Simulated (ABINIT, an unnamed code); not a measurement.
# TePb (Fm-3m): elastic constants by linear response, part 2 of 3

How stiff is TePb (Fm-3m), and how do its ions respond?

ABINIT 10.8.3; DFT LDA, scalar-relativistic, plane waves, PseudoDojo norm-conserving pseudopotentials.

So far. Step 3 (Relaxing the cell and atoms): The volume changes by -3.7 % in this run and stands -3.7 % from the first cell. The relaxed cell has a = 6.382 Å (conventional setting).

## Step 6: Zone-centre response

The derivative of the wavefunctions by k comes first, since the response to a field is built on it; then the field and the displacements that symmetry doesn't supply are solved at q = 0. Strain perturbations add the elastic tensor; with an inversion centre the piezoelectric one vanishes.

It reads the wavefunctions written in step 4.

File dfpt_gamma.abi:

```
ndtset 2

# common to the responses
getwfk_filepath "gso_WFK"
kptopt 2
nqpt 1
qpt 0.0 0.0 0.0
asr 0
chneut 0

# d/dk
rfelfd1 2
rfdir1 1 1 1
iscf1 -3
tolwfr1 1.0d-20

# displacements, field, strain
rfphon2 1
rfatpol2 1 2
rfdir2 1 1 1
rfelfd2 3
getddk2 1
rfstrs2 3
tolvrs2 1.0d-10
prtwf2 0

# basis, mesh and filling
ecut 42.0
ecutsm 3.0
ngkpt 4 4 4
nshiftk 4
shiftk 
    0.5 0.5 0.5
    0.5 0.0 0.0
    0.0 0.5 0.0
    0.0 0.0 0.5
istwfk *1
occopt 1
nband 15
nstep 100
diemac 9.0
prtebands 0
prtgsr 0
useylm 1

# cell and atoms
acell 3*1.0 Angstrom
rprim 
    0.0 3.190964088 3.190964088
    3.190964088 0.0 3.190964088
    3.190964088 3.190964088 0.0
ntypat 2
znucl 52 82
natom 2
typat 1 2
xred 
    0.5 0.5 0.5
    0.0 0.0 0.0
pp_dirpath "./pseudo"
pseudos "Te.upf, Pb.upf"
```

Started as:

```console
OMP_NUM_THREADS=1 mpirun -n 4 abinit dfpt_gamma.abi > dfpt_gamma.log
```

Numbers of over 12 decimals in the logs are rounded to 6 here.

dfpt_gamma.abo, the main output file:

```text
[banners, grids, parts of the stress and lines that vanish by symmetry left out]
- input  file    -> dfpt_gamma.abi
- output file    -> dfpt_gamma.abo
- root for input  files -> dfpt_gammai
[...]
DATASET    1 : space group Fm -3 m (#225); Bravais cF (face-center cubic)
[...]
nfft =      125000          nkpt =         128
[...]
DATASET    2 : space group Fm -3 m (#225); Bravais cF (face-center cubic)
[...]
nfft =      125000          nkpt =         128
[...]
== DATASET  1 ==================================================================
[...]
cutoff_energies: {ecut:  42.0, pawecutdg:  -1.0, }
[...]
- 82.00000  14.00000  180309                  znucl, zion, pspdat
[...]
Perturbation : derivative vs k along direction   1
[...]
-ETOT  1  -56.981015893765     -5.698E+01 4.152E-01 0.000E+00
 ETOT  2  -57.086461348550     -1.054E-01 1.077E-02 0.000E+00
 ETOT  3  -57.087964942579     -1.504E-03 8.992E-04 0.000E+00
 ETOT  4  -57.088028829724     -6.389E-05 2.209E-05 0.000E+00
 ETOT  5  -57.088032812215     -3.982E-06 7.120E-06 0.000E+00
[...]
At SCF step   20   max residual=  9.95E-21 < tolwfr=  1.00E-20 =>converged.
[...]
Perturbation : derivative vs k along direction   2
[...]
-ETOT  1  -56.981015893381     -5.698E+01 4.152E-01 0.000E+00
[...]
At SCF step   20   max residual=  9.95E-21 < tolwfr=  1.00E-20 =>converged.
[...]
Perturbation : derivative vs k along direction   3
[...]
-ETOT  1  -56.981015892996     -5.698E+01 4.152E-01 0.000E+00
[...]
At SCF step   20   max residual=  9.95E-21 < tolwfr=  1.00E-20 =>converged.
[...]
1        1       2.7621598969   -0.0000000000
     1        2       1.3810799485   -0.0000000000
     1        3       1.3810799485   -0.0000000000
     2        1       1.3810799485   -0.0000000000
     2        2       2.7621598969   -0.0000000000
     2        3       1.3810799485    0.0000000000
     3        1       1.3810799485   -0.0000000000
     3        2       1.3810799485    0.0000000000
     3        3       2.7621598969   -0.0000000000
[...]
== DATASET  2 ==================================================================
[...]
cutoff_energies: {ecut:  42.0, pawecutdg:  -1.0, }
[...]
Perturbation : displacement of atom   1   along direction   1
[...]
-ETOT  1   7.475709     -3.611E+04 4.304E+01 1.993E+02
[...]
At SCF step   12       vres2   =  6.55E-12 < tolvrs=  1.00E-10 =>converged.
[...]
Perturbation : displacement of atom   2   along direction   1
[...]
-ETOT  1   4.666439     -1.372E+04 2.006E+01 4.706E+02
[...]
At SCF step   11       vres2   =  1.60E-12 < tolvrs=  1.00E-10 =>converged.
[...]
Perturbation : homogeneous electric field along direction   1
[...]
-ETOT  1  -807.98143611570     -8.080E+02 6.609E+01 1.422E+05
[...]
At SCF step   13       vres2   =  9.43E-12 < tolvrs=  1.00E-10 =>converged.
[...]
-ETOT  1   34.270336839405     -2.344E+02 1.732E+00 1.390E+05
[...]
At SCF step   12       vres2   =  1.60E-11 < tolvrs=  1.00E-10 =>converged.
[...]
-ETOT  1   34.269616366231     -2.344E+02 1.732E+00 1.390E+05
[...]
-ETOT  1   34.268445522259     -2.344E+02 1.732E+00 1.390E+05
[...]
-ETOT  1   3.410179     -1.449E+02 1.086E+00 9.887E+03
[...]
-ETOT  1   3.410770     -1.449E+02 1.086E+00 9.887E+03
[...]
At SCF step   10       vres2   =  1.47E-12 < tolvrs=  1.00E-10 =>converged.
[...]
-ETOT  1   3.410342     -1.449E+02 1.086E+00 9.887E+03
[...]
ETOT  9  0.220732     -3.183E-11 5.116E-11 3.363E-10
 ETOT 10  0.220732     -8.527E-13 9.996E-13 1.503E-12
 At SCF step   10       vres2   =  1.50E-12 < tolvrs=  1.00E-10 =>converged.
[...]
Dielectric tensor, in cartesian coordinates,
[...]
1    4   1    4        30.9706082443        -0.0000000000
   1    4   2    4         0.0000000000        -0.0000000000
   1    4   3    4         0.0000000000        -0.0000000000
   2    4   1    4         0.0000000000        -0.0000000000
   2    4   2    4        30.9706082443        -0.0000000000
   2    4   3    4         0.0000000000        -0.0000000000
   3    4   1    4         0.0000000000        -0.0000000000
   3    4   2    4         0.0000000000        -0.0000000000
   3    4   3    4        30.9706082443        -0.0000000000
  Effective charges, in cartesian coordinates,
[...]
1    1   1    4        -5.5985980741         0.0000000000
   2    1   1    4        -0.0000000000         0.0000000000
   3    1   1    4         0.0000000000         0.0000000000
   1    2   1    4         5.7109341865         0.0000000000
   2    2   1    4        -0.0000000000         0.0000000000
[...]
Effective charges, in cartesian coordinates,
[...]
Rigid-atom elastic tensor , in cartesian coordinates,
[...]
Rigid-atom proper piezoelectric tensor, in cartesian coordinates,
[...]
2    4   2    6         0.0000000000         0.0000000000
   2    4   3    6         0.0000000000         0.0000000000
   3    4   1    5         0.0000000000         0.0000000000
   3    4   2    5         0.0000000000         0.0000000000
   3    4   3    5         0.0000000000         0.0000000000
   3    4   1    6         0.0000000000         0.0000000000
   3    4   2    6         0.0000000000         0.0000000000
   3    4   3    6         0.0000000000         0.0000000000
  Phonon wavevector (reduced coordinates) :  0.00000  0.00000  0.00000
 Phonon energies in Hartree :
[...]
Phonon frequencies in cm-1    :
-  3.560929E-01  3.560930E-01  3.560934E-01  4.761512E+01  4.761512E+01
-  4.761512E+01
  Phonon at Gamma, with non-analyticity in the
[...]
Phonon energies in Hartree :
[...]
Phonon frequencies in cm-1    :
-  3.560929E-01  3.560930E-01  5.486555E-01  4.761512E+01  4.761512E+01
-  1.100981E+02
  Phonon at Gamma, with non-analyticity in the
[...]
Phonon energies in Hartree :
[...]
Phonon frequencies in cm-1    :
-  3.560929E-01  3.560934E-01  5.486553E-01  4.761512E+01  4.761512E+01
-  1.100981E+02
  Phonon at Gamma, with non-analyticity in the
[...]
Phonon energies in Hartree :
[...]
Phonon frequencies in cm-1    :
-  3.560930E-01  3.560934E-01  5.486552E-01  4.761512E+01  4.761512E+01
-  1.100981E+02
[...]
fcart2     0.0000000000E+00  0.0000000000E+00  0.0000000000E+00
           strten2     0.0000000000E+00  0.0000000000E+00  0.0000000000E+00
================================================================================
```

Read from the output:

| Property | Result |
| --- | --- |
| miss of the charge sum rule | 0.1123 e |
| largest acoustic frequency at the zone centre before the sum rule | 0.36 cm⁻¹ |
| highest optical zone-centre mode (no LO-TO term) | 47.62 cm⁻¹ |
| lowest optical zone-centre mode | 47.62 cm⁻¹ |
| mean high-frequency dielectric constant | 30.97 |
| largest Born charge in size (third of the trace) | 5.711 e |

Born charge (rows field, columns displacement), before the sum rule (e), principal values of the symmetric part by kind of site:

```csv
atom,atoms with these values,low,middle,high,mean
Te1,1,-5.60,-5.60,-5.60,-5.60
Pb2,1,5.71,5.71,5.71,5.71
```

In full for Te1:

```
-5.60  0.00  0.00
 0.00 -5.60  0.00
 0.00  0.00 -5.60
```

High-frequency dielectric tensor:

```
30.97  0.00  0.00
 0.00 30.97  0.00
 0.00  0.00 30.97
```

The acoustic modes at Γ come out as far as 0.4 cm⁻¹ from zero, where they should vanish, a small numerical error; the Born charges miss their sum rule by 0.11 e, too much: mesh or cutoff is short for the field response.

## Step 7: Modes with the sum rule

anaddb reads the merged derivatives, imposes the acoustic sum rule and charge neutrality, and adds the LO-TO term along chosen directions. Relaxed-ion constants follow from the clamped ones, the internal strain and the force constants.

File anaddb.abi:

```
ddb_filepath "gamma_DDB"
output_file "anaddb.abo"
outdata_prefix "anaddb"
asr 1
chneut 1
enunit 2
eivec 1
nph1l 1
qph1l 0.0 0.0 0.0 1.0
dieflag 3
nph2l 3
qph2l 
    1.0 0.0 0.0 0.0
    0.0 0.0 1.0 0.0
    1.0 1.0 1.0 0.0
elaflag 3
instrflag 1
```

File mrgddb.in:

```
gamma_DDB
merged
2
dfpt_gammao_DS2_DDB
gso_DDB
```

Started as:

```console
mrgddb < mrgddb.in > mrgddb.log
OMP_NUM_THREADS=1 anaddb anaddb.abi > anaddb.log
```

anaddb.abo, the main output file:

```text
[banners, grids, parts of the stress and lines that vanish by symmetry left out]
-outvars_anaddb: echo values of input variables ----------------------

 Flags :
[...]
Dielectric Tensor and Effective Charges
[...]
Effective charge tensors after
[...]
Phonon wavevector (reduced coordinates) :  0.00000  0.00000  0.00000
 Phonon energies in Hartree :
[...]
Phonon energies in meV     :
-  0.000000E+00  0.000000E+00  0.000000E+00  5.903285E+00  5.903285E+00
-  5.903285E+00
 Phonon frequencies in cm-1    :
-  0.000000E+00  0.000000E+00  0.000000E+00  4.761320E+01  4.761320E+01
-  4.761320E+01
 Phonon frequencies in Thz     :
-  0.000000E+00  0.000000E+00  0.000000E+00  1.427408E+00  1.427408E+00
-  1.427408E+00
 Phonon energies in Kelvin  :
-  0.000000E+00  0.000000E+00  0.000000E+00  6.850478E+01  6.850478E+01
-  6.850478E+01
[...]
-  1  0.00000000E+00  0.00000000E+00 -1.28004860E-03
-     0.00000000E+00  0.00000000E+00  0.00000000E+00
-  2  0.00000000E+00  0.00000000E+00 -1.28005224E-03
-     0.00000000E+00  0.00000000E+00  0.00000000E+00
[...]
-  1  0.00000000E+00  1.28004860E-03  0.00000000E+00
-     0.00000000E+00  0.00000000E+00  0.00000000E+00
-  2  0.00000000E+00  1.28005224E-03  0.00000000E+00
-     0.00000000E+00  0.00000000E+00  0.00000000E+00
[...]
-  1  1.28004860E-03  0.00000000E+00  0.00000000E+00
-     0.00000000E+00  0.00000000E+00  0.00000000E+00
-  2  1.28005224E-03  0.00000000E+00  0.00000000E+00
-     0.00000000E+00  0.00000000E+00  0.00000000E+00
[...]
-  1  0.00000000E+00  0.00000000E+00  1.63116252E-03
-     0.00000000E+00  0.00000000E+00  0.00000000E+00
-  2  0.00000000E+00  0.00000000E+00 -1.00451615E-03
-     0.00000000E+00  0.00000000E+00  0.00000000E+00
[...]
-  1  0.00000000E+00 -1.63116252E-03  0.00000000E+00
-     0.00000000E+00  0.00000000E+00  0.00000000E+00
-  2  0.00000000E+00  1.00451615E-03  0.00000000E+00
-     0.00000000E+00  0.00000000E+00  0.00000000E+00
[...]
-  1  1.63116252E-03  0.00000000E+00  0.00000000E+00
-     0.00000000E+00  0.00000000E+00  0.00000000E+00
-  2 -1.00451615E-03  0.00000000E+00  0.00000000E+00
-     0.00000000E+00  0.00000000E+00  0.00000000E+00
[...]
-     1          0.000000     0.000000    -0.000011     0.000011
-     2          0.000000     0.000011     0.000000     0.000011
-     3          0.000011    -0.000000    -0.000000     0.000011
-     4         -0.000008    -0.000071    -7.780173     7.780173
-     5         -0.000002     7.780173    -0.000071     7.780173
-     6         -7.780173    -0.000002     0.000008     7.780173
[...]
-   1     Real    0.0000E+00  0.0000E+00  0.0000E+00  0.0000E+00  0.0000E+00  0.0000E+00  0.0000E+00
[...]
-   2     Real    0.0000E+00  0.0000E+00  0.0000E+00  0.0000E+00  0.0000E+00  0.0000E+00  0.0000E+00
[...]
-   3     Real    0.0000E+00  0.0000E+00  0.0000E+00  0.0000E+00  0.0000E+00  0.0000E+00  0.0000E+00
[...]
-   4     Real    0.0000E+00  1.8629E-14  2.2213E-04  0.0000E+00  2.2666E-10  2.0343E-09  2.2213E-04
[...]
-   5     Real    0.0000E+00  2.2213E-04  1.8629E-14 -5.5864E-11  0.0000E+00 -2.0343E-09  2.2213E-04
[...]
-   6     Real    2.2213E-04  0.0000E+00  0.0000E+00  5.5862E-11 -2.2666E-10  0.0000E+00  2.2213E-04
[...]
Phonon at Gamma, with non-analyticity in the
[...]
Phonon energies in Hartree :
[...]
Phonon energies in meV     :
-  0.000000E+00  0.000000E+00  0.000000E+00  5.903285E+00  5.903285E+00
-  1.367618E+01
 Phonon frequencies in cm-1    :
-  0.000000E+00  0.000000E+00  0.000000E+00  4.761320E+01  4.761320E+01
-  1.103058E+02
 Phonon frequencies in Thz     :
-  0.000000E+00  0.000000E+00  0.000000E+00  1.427408E+00  1.427408E+00
-  3.306885E+00
 Phonon energies in Kelvin  :
-  0.000000E+00  0.000000E+00  0.000000E+00  6.850478E+01  6.850478E+01
-  1.587054E+02
[...]
-  1  0.00000000E+00  0.00000000E+00 -1.28004860E-03
-     0.00000000E+00  0.00000000E+00  0.00000000E+00
-  2  0.00000000E+00  0.00000000E+00 -1.28005224E-03
-     0.00000000E+00  0.00000000E+00  0.00000000E+00
[...]
Phonon at Gamma, with non-analyticity in the
[...]
Phonon energies in Hartree :
[...]
Phonon energies in meV     :
-  0.000000E+00  0.000000E+00  0.000000E+00  5.903285E+00  5.903285E+00
-  1.367618E+01
 Phonon frequencies in cm-1    :
-  0.000000E+00  0.000000E+00  0.000000E+00  4.761320E+01  4.761320E+01
-  1.103058E+02
 Phonon frequencies in Thz     :
-  0.000000E+00  0.000000E+00  0.000000E+00  1.427408E+00  1.427408E+00
-  3.306885E+00
 Phonon energies in Kelvin  :
-  0.000000E+00  0.000000E+00  0.000000E+00  6.850478E+01  6.850478E+01
-  1.587054E+02
[...]
Phonon at Gamma, with non-analyticity in the
[...]
Phonon energies in Hartree :
[...]
Phonon energies in meV     :
-  0.000000E+00  0.000000E+00  0.000000E+00  5.903285E+00  5.903285E+00
-  1.367618E+01
 Phonon frequencies in cm-1    :
-  0.000000E+00  0.000000E+00  0.000000E+00  4.761320E+01  4.761320E+01
-  1.103058E+02
 Phonon frequencies in Thz     :
-  0.000000E+00  0.000000E+00  0.000000E+00  1.427408E+00  1.427408E+00
-  3.306885E+00
 Phonon energies in Kelvin  :
-  0.000000E+00  0.000000E+00  0.000000E+00  6.850478E+01  6.850478E+01
-  1.587054E+02
[...]
-  1  5.76028446E-06 -1.27992381E-03 -1.69666726E-05
-     0.00000000E+00  0.00000000E+00  0.00000000E+00
-  2  5.76129717E-06 -1.27992646E-03 -1.69657245E-05
-     0.00000000E+00  0.00000000E+00  0.00000000E+00
[...]
-  1  1.28002934E-03  5.70520851E-06  4.28438348E-06
-     0.00000000E+00  0.00000000E+00  0.00000000E+00
-  2  1.28003199E-03  5.70422927E-06  4.28340020E-06
-     0.00000000E+00  0.00000000E+00  0.00000000E+00
[...]
-  1  1.66536792E-04  1.06108500E-03 -1.22762180E-03
-     0.00000000E+00  0.00000000E+00  0.00000000E+00
-  2 -1.02558080E-04 -6.53446242E-04  7.56004322E-04
-     0.00000000E+00  0.00000000E+00  0.00000000E+00
[...]
-  1  1.32138549E-03 -8.04917836E-04 -5.16467651E-04
-     0.00000000E+00  0.00000000E+00  0.00000000E+00
-  2 -8.13746663E-04  4.95691234E-04  3.18055428E-04
-     0.00000000E+00  0.00000000E+00  0.00000000E+00
[...]
Direction                     Dielectric constant
[...]
Elastic Tensor (clamped ion) (unit:10^2GP):
[...]
Elastic Tensor (relaxed ion) (unit:10^2GP):
[...]
-0.0000000   0.0000000  -0.0000000  -0.0000000   6.7525873  -0.0000000
  -0.0000000  -0.0000000  -0.0000000  -0.0000000   0.0000000   6.7525873
-
```

This step gave:

```yaml
highest_optical_zone_centre_mode_no_lo_to_term: 47.61 cm⁻¹
lowest_optical_zone_centre_mode: 47.61 cm⁻¹
mean_static_dielectric_constant: 166.2
highest_mode_moved_by_the_lo_to_term: 110.3 cm⁻¹
```

No LO-TO term; unit eigenvectors of the mass-weighted matrix, from anaddb's displacements. The modes at Γ (shares of kinetic energy by element, %):

| mode | frequency (cm⁻¹) | symmetry | Te % | Pb % |
| --- | --- | --- | --- | --- |
| 1 | 0.0 | acoustic | 38 | 62 |
| 2 | 0.0 | acoustic | 38 | 62 |
| 3 | 0.0 | acoustic | 38 | 62 |
| 4 | 47.6 | T1u | 62 | 38 |
| 5 | 47.6 | T1u | 62 | 38 |
| 6 | 47.6 | T1u | 62 | 38 |

Displacements in mode 4 (47.6 cm⁻¹), the largest set to 1:
```
Te1  0.00  0.00  1.00
Pb2  0.00  0.00 -0.62
```

Trace of the oscillator strength, degenerate modes summed. Lines of the infrared spectrum (strongest = 100):

| position (cm⁻¹) | lines merged | IR intensity, relative |
| --- | --- | --- |
| 48 | 3 | 100 |

Static dielectric tensor (ions relaxed, fixed cell):

```
166.2   0.0   0.0
  0.0 166.2   0.0
  0.0   0.0 166.2
```

C, clamped ions (GPa):

```
132.5   7.5   7.5   0.0   0.0   0.0
  7.5 132.5   7.5   0.0   0.0   0.0
  7.5   7.5 132.5   0.0   0.0   0.0
  0.0   0.0   0.0  14.8   0.0   0.0
  0.0   0.0   0.0   0.0  14.8   0.0
  0.0   0.0   0.0   0.0   0.0  14.8
```

C, relaxed ions (GPa):

```
132.5   7.5   7.5   0.0   0.0   0.0
  7.5 132.5   7.5   0.0   0.0   0.0
  7.5   7.5 132.5   0.0   0.0   0.0
  0.0   0.0   0.0  14.8   0.0   0.0
  0.0   0.0   0.0   0.0  14.8   0.0
  0.0   0.0   0.0   0.0   0.0  14.8
```

Before neutrality was imposed the Born charges missed it by 0.11 e, so ε₀, the LO modes and the intensities above are not converged in mesh or cutoff.

(Continued in part 3 of 3.)

[Host names and launcher messages were left out of these logs when they were recorded.]

[Logs are printed without paths, hosts, clocks, repeated set-up lines and the standing remarks that a program may print on its own settings, such as how far it seeks lower states.]

[Hosts, paths, dates, database ids (printed as entryN), source tags and the programs' standing remarks are cut or masked in the printed files.]
